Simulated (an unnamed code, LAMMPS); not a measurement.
# Molecular dynamics of liquid diethyl ether at 300 K (75 atoms)

Wanted: a short trajectory of liquid diethyl ether at 300 K (75 atoms) with its pair distributions.

Calculated with the unnamed code; Kohn-Sham DFT, LDA, PAW (set soft_2), plane waves.

### Step 1. The structure

The cell holds 75 atoms: 20 C, 5 O and 50 H. Its edges and angles: a = 9.535 Å, b = 9.535 Å, c = 9.535 Å, α = 90.0°, β = 90.0°, γ = 90.0°. 5 diethyl ether placed at random, at 0.71 g/cm³; overlaps pushed apart, then 10 ps at 450 K with MMFF94 bonds, angles, torsions, charges and radii (Halgren, J. Comput. Chem. 17, 490 (1996)) in harmonic and 12-6 forms. Snapshot after 20 ps at 300 K and fixed volume.

What the set-up can't give: The network of contacts between molecules at the start is that of the classical potential that made the cell. The functional has no dispersion term, which matters for the binding between molecules or layers, where LDA binds through overlap of densities alone. The density was typed from a rule of thumb and may lie off the real one at this temperature. Only the Γ point is sampled, in a cell whose shortest periodic width is 10 Å.

### Step 2. How the cell was made

A classical potential makes the cell.

This step: classical MD, MMFF94 bonds, angles, torsions, charges and radii (Halgren, J. Comput. Chem. 17, 490 (1996)) in harmonic and 12-6 forms (LAMMPS 22 Jul 2025 - Update 4).

in.lmp

```
# liquid diethyl ether
units real
atom_style full
boundary p p p
bond_style harmonic
angle_style harmonic
dihedral_style opls
improper_style harmonic
special_bonds lj 0 0 0.5 coul 0 0 0.75
read_data data.lmp
neigh_modify delay 0 every 1 check yes one 4000
comm_modify cutoff 12.0
timestep 0.5
thermo_style custom step time temp pe press density
thermo_modify norm yes
# push overlapping molecules apart
pair_style soft 2.6
pair_coeff * * 0.0
variable a equal ramp(1,60)
fix ad all adapt 1 pair soft a * * v_a
velocity all create 450 276627 mom yes dist gaussian
fix lim all nve/limit 0.03
fix lan all langevin 450 450 50 276628 zero yes
thermo 1000
run 3000 post no
unfix ad
pair_style lj/cut/coul/long 8.6
pair_modify mix arithmetic tail yes
pair_coeff 1 1 0.0678 3.3680   # C
pair_coeff 2 2 0.0763 3.0430   # O
pair_coeff 3 3 0.0216 2.5400   # H
kspace_style pppm 1.0e-4
thermo 100
minimize 1e-5 1e-3 300 3000
# [... 15 lines left out ...]
compute msd all msd com yes
thermo 5000
fix md all nvt temp 300 300 100
run 20000 post no
print "== T300: mean square displacement over the hold $(c_msd[4]:%.2f) A^2"
unfix md
uncompute msd
write_dump all custom T300.dump id type xs ys zs modify sort id
```

Command:

```console
$ lmp -in in.lmp -log none -nocite
```

Numbers of over 12 decimals in the logs are rounded to 6 here.

What it wrote:

```text
LAMMPS (22 Jul 2025 - Update 4)
Reading data file ...
  orthogonal box = (0 0 0) to (9.53465 9.53465 9.53465)
  75 atoms
  orthogonal box = (0 0 0) to (9.53465 9.53465 9.53465)
  70 bonds
  125 angles
  120 dihedrals
WARNING: Bond/angle/dihedral extent > half of periodic box length
   Step          Time           Temp          PotEng         Press         Density
         0   0              450            0.40935864     2209.7787      0.70999908
      1000   500            528.13984      1.2674671      3722.8992      0.70999908
      2000   1000           469.56556      1.3288339      11292.592      0.70999908
      3000   1500           414.8212       1.5541664      20736.99       0.70999908
WARNING: Bond/angle/dihedral extent > half of periodic box length
PPPM initialization ...
  G vector (1/distance) = 0.29299176
  grid = 5 5 5
[... 31 lines left out ...]
WARNING: Bond/angle/dihedral extent > half of periodic box length
   Step          Time           Temp          PotEng         Press         Density
[... 4 lines left out ...]
WARNING: Bond/angle/dihedral extent > half of periodic box length
WARNING: Bond/angle/dihedral extent > half of periodic box length
   Step          Time           Temp          PotEng         Press         Density
[... 2 lines left out ...]
     25000   24000          334.55013      0.33236818     3463.2666      0.70999908
     30000   29000          255.0384       0.27441642     4385.3634      0.70999908
     35000   34000          270.97807      0.29526015    -838.98468      0.70999908
     37000   36000          265.49853      0.23240447    -1836.1418      0.70999908
WARNING: Bond/angle/dihedral extent > half of periodic box length
== T300: mean square displacement over the hold 38.17 A^2
```

The input also reads data.lmp (atoms, bonds and types; not printed here).

### Step 3. Dynamics at 300 K

A Langevin thermostat couples each atom to a heat bath, at the price of damped dynamics. The time step is 0.5 fs, short enough for the stretching of bonds to hydrogen.

input.yaml

```yaml
crystal:
  lattice:
    - [9.53465, 0.0, 0.0]
    - [0.0, 9.53465, 0.0]
    - [0.0, 0.0, 9.53465]
  atoms:
    - { symbol: C, position: [0.90982, 0.08928, 0.76188] }
    - { symbol: C, position: [0.00141, 0.96622, 0.71679] }
    - { symbol: O, position: [0.93226, 0.91155, 0.59629] }
    - { symbol: C, position: [0.00547, 0.79476, 0.53692] }
    - { symbol: C, position: [0.92773, 0.72963, 0.41962] }
    - { symbol: H, position: [0.94988, 0.13118, 0.86349] }
    - { symbol: H, position: [0.80579, 0.04791, 0.77848] }
    - { symbol: H, position: [0.90097, 0.17142, 0.68424] }
    - { symbol: H, position: [0.10781, 0.99553, 0.69251] }
    - { symbol: H, position: [0.00142, 0.87728, 0.79961] }
    - { symbol: H, position: [0.03947, 0.71704, 0.62227] }
    - { symbol: H, position: [0.09666, 0.83266, 0.48959] }
    - { symbol: H, position: [0.87628, 0.81587, 0.36512] }
    - { symbol: H, position: [0.84462, 0.66472, 0.4613] }
    - { symbol: H, position: [0.00183, 0.66709, 0.35383] }
    - { symbol: C, position: [0.11735, 0.35638, 0.34735] }
    - { symbol: C, position: [0.20413, 0.23179, 0.28522] }
    - { symbol: O, position: [0.15208, 0.21287, 0.15019] }
    - { symbol: C, position: [0.23142, 0.10233, 0.09013] }
    - { symbol: C, position: [0.15561, 0.96098, 0.10016] }
    - { symbol: H, position: [0.12911, 0.44452, 0.27939] }
    - { symbol: H, position: [0.16025, 0.37248, 0.45112] }
    - { symbol: H, position: [0.0014, 0.3401, 0.35316] }
    - { symbol: H, position: [0.31338, 0.26786, 0.2827] }
    - { symbol: H, position: [0.18282, 0.1406, 0.35294] }
    - { symbol: H, position: [0.34111, 0.09853, 0.11578] }
    - { symbol: H, position: [0.22517, 0.14071, 0.97988] }
    - { symbol: H, position: [0.19504, 0.87453, 0.04089] }
    - { symbol: H, position: [0.04108, 0.96821, 0.06077] }
    - { symbol: H, position: [0.14258, 0.93621, 0.21301] }
    - { symbol: C, position: [0.57516, 0.34336, 0.48179] }
    - { symbol: C, position: [0.67814, 0.23405, 0.43805] }
    - { symbol: O, position: [0.65876, 0.2213, 0.28538] }
    - { symbol: C, position: [0.75129, 0.11921, 0.23544] }
    - { symbol: C, position: [0.76454, 0.14379, 0.07879] }
    - { symbol: H, position: [0.46993, 0.3089, 0.47539] }
    - { symbol: H, position: [0.58748, 0.43935, 0.42256] }
    - { symbol: H, position: [0.59427, 0.3565, 0.59745] }
    - { symbol: H, position: [0.78467, 0.27684, 0.43912] }
    - { symbol: H, position: [0.68449, 0.13423, 0.49206] }
    - { symbol: H, position: [0.70126, 0.01336, 0.25329] }
    - { symbol: H, position: [0.85325, 0.1224, 0.28249] }
    - { symbol: H, position: [0.82004, 0.24109, 0.05952] }
    - { symbol: H, position: [0.65732, 0.15454, 0.02485] }
    - { symbol: H, position: [0.81924, 0.05038, 0.04226] }
    - { symbol: C, position: [0.46525, 0.01214, 0.72556] }
    - { symbol: C, position: [0.53158, 0.87195, 0.73588] }
    - { symbol: O, position: [0.41858, 0.77387, 0.73242] }
    - { symbol: C, position: [0.48002, 0.63913, 0.73073] }
    - { symbol: C, position: [0.3749, 0.53336, 0.66906] }
    - { symbol: H, position: [0.39911, 0.02174, 0.64019] }
    - { symbol: H, position: [0.55043, 0.08939, 0.70428] }
    - { symbol: H, position: [0.4058, 0.03208, 0.82033] }
    - { symbol: H, position: [0.60307, 0.85999, 0.64693] }
    - { symbol: H, position: [0.60559, 0.85756, 0.8239] }
    - { symbol: H, position: [0.50217, 0.60762, 0.84357] }
    - { symbol: H, position: [0.57444, 0.63689, 0.66306] }
    - { symbol: H, position: [0.36732, 0.54754, 0.55738] }
    - { symbol: H, position: [0.26907, 0.55637, 0.72104] }
    - { symbol: H, position: [0.39326, 0.43101, 0.70135] }
    - { symbol: C, position: [0.81214, 0.5435, 0.911] }
    - { symbol: C, position: [0.77546, 0.57984, 0.06358] }
    - { symbol: O, position: [0.64228, 0.64529, 0.05387] }
    - { symbol: C, position: [0.55878, 0.60805, 0.17445] }
    - { symbol: C, position: [0.42538, 0.69356, 0.1563] }
    - { symbol: H, position: [0.77713, 0.62059, 0.83816] }
    - { symbol: H, position: [0.76398, 0.44578, 0.8712] }
    - { symbol: H, position: [0.92788, 0.52994, 0.90046] }
    - { symbol: H, position: [0.77707, 0.49218, 0.13285] }
    - { symbol: H, position: [0.85775, 0.65632, 0.0998] }
    - { symbol: H, position: [0.60901, 0.63598, 0.26875] }
    - { symbol: H, position: [0.52856, 0.49708, 0.17331] }
    - { symbol: H, position: [0.35604, 0.68026, 0.24362] }
    - { symbol: H, position: [0.37563, 0.67076, 0.05731] }
    - { symbol: H, position: [0.45398, 0.80471, 0.14607] }
kpoints:
  mp_grid: { grid: [1, 1, 1] }
hamiltonian:
  xc: lda
scf:
  occupations: { method: fixed }
output:
  forces: true
md:
  timestep: 0.5
  n_steps: 800
  ensemble: nvt_langevin
  temperature: 300
  initial_velocities: maxwell_boltzmann
  seed: 4744
```

Command:

```console
$ dft run input.yaml --threads 4 --pin off --max-ram 8192MiB --backend cpu --events-out ev --progress --plain --runs-dir out
```

What it wrote:

```text
Warning: md: disabling space-group detection — thermal motion breaks the input geometry's symmetry, so no spatial operation reduces the k-mesh or symmetrises the density; time reversal is kept, so that k and −k are solved as one point where they differ and the mesh holds both, and exact exchange and, on two spinor components, a DFT+U term hold to it where the run has them: [...]
Engine: dft, aarch64-unknown-linux-gnu
Pseudopotentials: kind: paw
Pseudopotential: C, paw, valence charge 4, recommended cutoff 420 eV (normal), C.paw
Pseudopotential: O, paw, valence charge 6, recommended cutoff 420 eV (normal), O.paw
Pseudopotential: H, paw, valence charge 1, recommended cutoff 420 eV (normal), H.paw
Functional definition: SPW92
  exchange = slater_x
  correlation = pw_c
Crystal: 75 atoms, lattice volume = 866.791 Å³
Basis set: ecut = 420 eV, 16879 PW (Γ)
Bands: 155, of which v1, the nominal top of the filled ones, is band 80 counted from 1 (79 counted from 0)
Symmetry: 1 space group operations
k-points: 1
Non-local potential: C, projectors of the file, l = 0: 2, l = 1: 2, l = 2: 1
Non-local potential: O, projectors of the file, l = 0: 2, l = 1: 2, l = 2: 1
Non-local potential: H, projectors of the file, l = 0: 2, l = 1: 1
PAW form: soft (Blöchl's): semilocal exchange-correlation on the pseudo side does not see the compensation charge
PAW frozen core: C, regenerated for the run's functional, and the local potential with it (the file was generated under x = pbe(κ = 0.804, μ = 0.219515), c = pbe(β = 0.066725))
PAW frozen core: O, regenerated for the run's functional, and the local potential with it (the file was generated under x = pbe(κ = 0.804, μ = 0.219515), c = pbe(β = 0.066725))
PAW one-centre angular grid: C, 110 points (default); XC on 64 Gauss nodes
PAW one-centre angular grid: O, 110 points (default); XC on 64 Gauss nodes
PAW one-centre angular grid: H, 110 points (default); XC on 64 Gauss nodes
Initial density: superposition of atomic densities (neutral atoms: chi_scale 0, normalization atom), corrected by the library's trained network
Initial wavefunctions: pseudopotential atomic-orbital guess
Functional: x = slater, c = lda
SCF iter   1: F=—  HF=-8417.611020 eV  |F-HF|=—  |Δ(HF+E_count)|=         —  Δρ=8.84e-3  dr2=5.39e-1  ethr=1.77e-3  ⟨swp⟩=5.0  Hψ=499  notcnv=0  defer=72
preconditioner: auto → Resta (q_TF=auto, 2.059 Å⁻¹)  ε∞=2.1  [insulator: Δε(μ)=4.279 eV  Ē_g=14.437 eV  n_scr=122 (ndim 8)  ℏωp=15.4 eV  f_vac=0.310  ε∞_Penn≈2.1]
SCF iter   2: F=—  HF=-8417.466040 eV  |F-HF|=—  |Δ(HF+E_count)|=   1.45e-1  Δρ=3.37e-3  dr2=8.06e-2  ethr=3.37e-4  ⟨swp⟩=3.0  Hψ=241  notcnv=0  defer=73
SCF iter   3: F=—  HF=-8417.456047 eV  |F-HF|=—  |Δ(HF+E_count)|=   9.99e-3  Δρ=1.14e-3  dr2=1.11e-2  ethr=5.04e-5  ⟨swp⟩=3.0  Hψ=144  notcnv=0  defer=17
automatic band count: iteration 3 solves 99 bands in place of 155: the levels show a gap, and the empty bands left out lie too high to hold charge; the band table lists the bands solved (type scf.n_extra_bands for more)
SCF iter   4: F=—  HF=-8417.458918 eV  |F-HF|=—  |Δ(HF+E_count)|=   2.87e-3  Δρ=5.95e-4  dr2=2.96e-3  ethr=6.96e-6  ⟨swp⟩=4.0  Hψ=171  notcnv=0  defer=17
SCF iter   5: F=—  HF=-8417.459208 eV  |F-HF|=—  |Δ(HF+E_count)|=   2.89e-4  Δρ=1.61e-4  dr2=3.67e-4  ethr=1.85e-6  ⟨swp⟩=2.0  Hψ=168  notcnv=0  defer=17
SCF iter   6: F=—  HF=-8417.459645 eV  |F-HF|=—  |Δ(HF+E_count)|=   4.37e-4  Δρ=4.17e-5  dr2=2.60e-5  ethr=2.29e-7  ⟨swp⟩=2.0  Hψ=164  notcnv=0  defer=17
SCF iter   7: F=—  HF=-8417.460465 eV  |F-HF|=—  |Δ(HF+E_count)|=   8.21e-4  Δρ=2.29e-5  dr2=4.66e-6  ethr=1.63e-8  ⟨swp⟩=2.0  Hψ=179  notcnv=0  defer=17
SCF iter   8: F=—  HF=-8417.460467 eV  |F-HF|=—  |Δ(HF+E_count)|=   1.94e-6  Δρ=8.92e-6  dr2=6.21e-7  ethr=2.91e-9  ⟨swp⟩=2.0  Hψ=165  notcnv=0  defer=17
SCF iter   9: F=—  HF=-8417.460468 eV  |F-HF|=—  |Δ(HF+E_count)|=   4.23e-7  Δρ=3.13e-6  dr2=9.68e-8  ethr=3.88e-10  ⟨swp⟩=2.0  Hψ=165  notcnv=0  defer=17
SCF iter  10: F=-8417.460468 eV  HF=-8417.460468 eV  |F-HF|=1.40e-8  |Δ(HF+E_count)|=   8.66e-8  Δρ=6.38e-7  dr2=6.40e-9  ethr=4.69e-11  ⟨swp⟩=4.0  Hψ=317  notcnv=0
SCF 1 converged in 10 iterations: F = -8417.460468 eV  dr2 = 6.40e-9
  greatest PAW one-centre occupation: 0.861 electrons in one spin orbital (limit 2), on the O atom at site 17 (counted from 0), in its partial waves of l = 0
md step     0: t =     0.00 fs  T =   296.0 K  F+E_penalty+E_count = -8417.46046791 eV  E_kin = 2.869572 eV  (10 SCF iters)
[... from here on, the SCF cycles and remarks between the steps are left out ...]
md step     1: t =     0.50 fs  T =   288.5 K  F+E_penalty+E_count = -8417.41094502 eV  E_kin = 2.796823 eV  (8 SCF iters)
md step     2: t =     1.00 fs  T =   287.9 K  F+E_penalty+E_count = -8417.39534801 eV  E_kin = 2.790905 eV  (8 SCF iters)
md step     3: t =     1.50 fs  T =   289.6 K  F+E_penalty+E_count = -8417.41846413 eV  E_kin = 2.807280 eV  (8 SCF iters)
md step     4: t =     2.00 fs  T =   291.1 K  F+E_penalty+E_count = -8417.47258615 eV  E_kin = 2.822301 eV  (8 SCF iters)
md step     5: t =     2.50 fs  T =   305.0 K  F+E_penalty+E_count = -8417.54345665 eV  E_kin = 2.957057 eV  (5 SCF iters)
md step     6: t =     3.00 fs  T =   312.4 K  F+E_penalty+E_count = -8417.60654323 eV  E_kin = 3.028365 eV  (5 SCF iters)
md step     7: t =     3.50 fs  T =   313.4 K  F+E_penalty+E_count = -8417.63478519 eV  E_kin = 3.037997 eV  (5 SCF iters)
md step     8: t =     4.00 fs  T =   311.0 K  F+E_penalty+E_count = -8417.61868760 eV  E_kin = 3.014628 eV  (5 SCF iters)
md step     9: t =     4.50 fs  T =   306.4 K  F+E_penalty+E_count = -8417.56227137 eV  E_kin = 2.970536 eV  (5 SCF iters)
md step    10: t =     5.00 fs  T =   295.8 K  F+E_penalty+E_count = -8417.47837992 eV  E_kin = 2.867521 eV  (8 SCF iters)
md step    11: t =     5.50 fs  T =   285.9 K  F+E_penalty+E_count = -8417.39696980 eV  E_kin = 2.772107 eV  (5 SCF iters)
md step    12: t =     6.00 fs  T =   279.1 K  F+E_penalty+E_count = -8417.35719090 eV  E_kin = 2.706078 eV  (5 SCF iters)
md step    13: t =     6.50 fs  T =   280.7 K  F+E_penalty+E_count = -8417.37788985 eV  E_kin = 2.721573 eV  (5 SCF iters)
md step    14: t =     7.00 fs  T =   287.0 K  F+E_penalty+E_count = -8417.45022950 eV  E_kin = 2.782774 eV  (5 SCF iters)
md step    15: t =     7.50 fs  T =   298.4 K  F+E_penalty+E_count = -8417.54731854 eV  E_kin = 2.893105 eV  (5 SCF iters)
md step    16: t =     8.00 fs  T =   309.3 K  F+E_penalty+E_count = -8417.63929941 eV  E_kin = 2.998554 eV  (5 SCF iters)
md step    17: t =     8.50 fs  T =   315.4 K  F+E_penalty+E_count = -8417.69948727 eV  E_kin = 3.057960 eV  (5 SCF iters)
md step    18: t =     9.00 fs  T =   312.2 K  F+E_penalty+E_count = -8417.71407387 eV  E_kin = 3.026773 eV  (5 SCF iters)
md step    19: t =     9.50 fs  T =   315.2 K  F+E_penalty+E_count = -8417.69094652 eV  E_kin = 3.055611 eV  (5 SCF iters)
md step    20: t =    10.00 fs  T =   312.6 K  F+E_penalty+E_count = -8417.64310768 eV  E_kin = 3.030655 eV  (8 SCF iters)
md step    21: t =    10.50 fs  T =   304.8 K  F+E_penalty+E_count = -8417.58459029 eV  E_kin = 2.954646 eV  (5 SCF iters)
md step    22: t =    11.00 fs  T =   296.0 K  F+E_penalty+E_count = -8417.52254258 eV  E_kin = 2.869594 eV  (5 SCF iters)
md step    23: t =    11.50 fs  T =   297.2 K  F+E_penalty+E_count = -8417.47760966 eV  E_kin = 2.880747 eV  (5 SCF iters)
[...]
md step   793: t =   396.50 fs  T =   253.8 K  F+E_penalty+E_count = -8417.69373877 eV  E_kin = 2.460565 eV  (5 SCF iters)
md step   794: t =   397.00 fs  T =   248.0 K  F+E_penalty+E_count = -8417.70641179 eV  E_kin = 2.404464 eV  (5 SCF iters)
md step   795: t =   397.50 fs  T =   248.3 K  F+E_penalty+E_count = -8417.74198094 eV  E_kin = 2.407288 eV  (5 SCF iters)
md step   796: t =   398.00 fs  T =   252.0 K  F+E_penalty+E_count = -8417.80655994 eV  E_kin = 2.442607 eV  (5 SCF iters)
md step   797: t =   398.50 fs  T =   262.9 K  F+E_penalty+E_count = -8417.90014535 eV  E_kin = 2.548969 eV  (5 SCF iters)
md step   798: t =   399.00 fs  T =   274.3 K  F+E_penalty+E_count = -8418.00633569 eV  E_kin = 2.658839 eV  (5 SCF iters)
md step   799: t =   399.50 fs  T =   285.0 K  F+E_penalty+E_count = -8418.11568907 eV  E_kin = 2.763346 eV  (5 SCF iters)
md step   800: t =   400.00 fs  T =   296.8 K  F+E_penalty+E_count = -8418.21988607 eV  E_kin = 2.877670 eV  (8 SCF iters)
SCF converged after 8 iterations
Free energy (F): -8418.219886 eV
Harris-Foulkes:  -8418.219886 eV  (|F-HF|=1.36e-8)
Internal energy: -8418.219886 eV  (E = F + TS)
E sigma→0 (E₀):  -8418.219886 eV
Fermi energy:    -2.048927 eV
--- Per-component energies (eV) ---
  E_band       = -1399.088500
  E_kinetic    = 3380.471933
  E_local      = -13046.097223  (includes V_loc(G=0)·N_el)
  E_nonlocal   = 895.744062
  E_hartree    = 4977.924600
  E_xc         = -1744.224499
  E_vxc        = -2211.335751  (∫ρ·V_xc dr)
  E_paw        = -2601.949815  (= ΣΔE_a)
  E_vpaw       = -373.670927  (= ΣTr[D̂ρ^β])
  E_aug_tail   = -0.053033  (compensation charges beyond the density's cutoff)
  E_ewald      = -281.777169
  E_core_change = 1.741258  (= ΣΔE_core)
  E_smearing   = -0.000000  (= −TS)
  E_closure    = -0.000000  (closes the sum)
  Σ components = -8418.219886   (vs F -8418.219886, Δ=0.00e0)
--- Forces (eV/Å), atoms counted from 1 ---
  atom   1  C     -1.46737683    -0.84448864     0.53221969
  atom   2  C      0.21403759    -0.51607786     0.98974942
  atom   3  O      0.53474680    -1.25486275    -0.77811425
  atom   4  C      0.24876315     1.69592884     0.00884188
  atom   5  C      0.07813340    -1.49774442     0.55581821
  atom   6  H      0.03913614    -0.28725202     0.27063041
  atom   7  H      0.81879166     0.38956696     0.17558546
  atom   8  H      0.46273310     0.92898983    -1.01530433
  atom   9  H     -0.72809475     0.11288405    -0.42826799
  atom  10  H      0.21789429     0.47256337    -0.09527144
  atom  11  H     -0.32134680    -0.49548715     0.30966330
  atom  12  H      0.02738584    -0.17472500    -0.29993683
  atom  13  H      0.25712657     0.92100110    -0.78829808
  atom  14  H     -0.57371173    -0.06407114     0.00782112
[...]
atom  74  H      0.28019022     0.11215315     0.29917794
  atom  75  H      0.53935036     0.32219461    -0.27632655
  max |Σ_I F_I| component: 8.20e-5 eV/Å
--- MD trajectory: 800 steps, t = 0.0 → 400.0 fs ---
  final state: T = 296.8 K   F+E_penalty+E_count = -8418.21988607 eV   E_kin = 2.877670 eV
```

Elapsed: 15 min, on 4 threads of Arm Neoverse V2, shared host; peak memory 0.65 GiB; 56 min of CPU time.

The column dr2 measures how far the density is from self-consistency, as an energy; F and HF (Harris–Foulkes) agree once it is small.

The program notes that it switched symmetry off.

Rows from the run:

| time (fs) | T (K) | potential (meV/atom) |
| --- | --- | --- |
| 0.0 | 296 | 0.0 |
| 26.5 | 293 | -2.4 |
| 53.5 | 279 | -2.8 |
| 80.0 | 308 | -5.7 |
| 106.5 | 309 | 0.1 |
| 133.5 | 305 | 2.2 |
| 160.0 | 314 | 0.6 |
| 186.5 | 303 | -1.6 |
| 213.5 | 269 | -8.0 |
| 240.0 | 301 | -5.2 |
| 266.5 | 276 | -2.4 |
| 293.5 | 316 | -3.2 |
| 320.0 | 298 | -3.5 |
| 346.5 | 303 | -4.7 |
| 373.5 | 290 | -2.5 |
| 400.0 | 297 | -10.1 |

Mean square displacement from the first frame to the last: C 0.90 Å², O 0.40 Å², H 1.4 Å².

[end of part 1 of 3]

[Logs are printed without paths, hosts, clocks, repeated set-up lines and the standing remarks that a program may print on its own settings, such as how far it seeks lower states.]

[Hosts, paths, dates, database ids (printed as entryN), source tags and the programs' standing remarks are cut or masked in the printed files.]

[The MMFF94 radii named for the starting cell were scaled by 0.96; in molecules described by MMFF94, hydrogen bound to N, O or S took a small fixed 12-6 site in their place.]
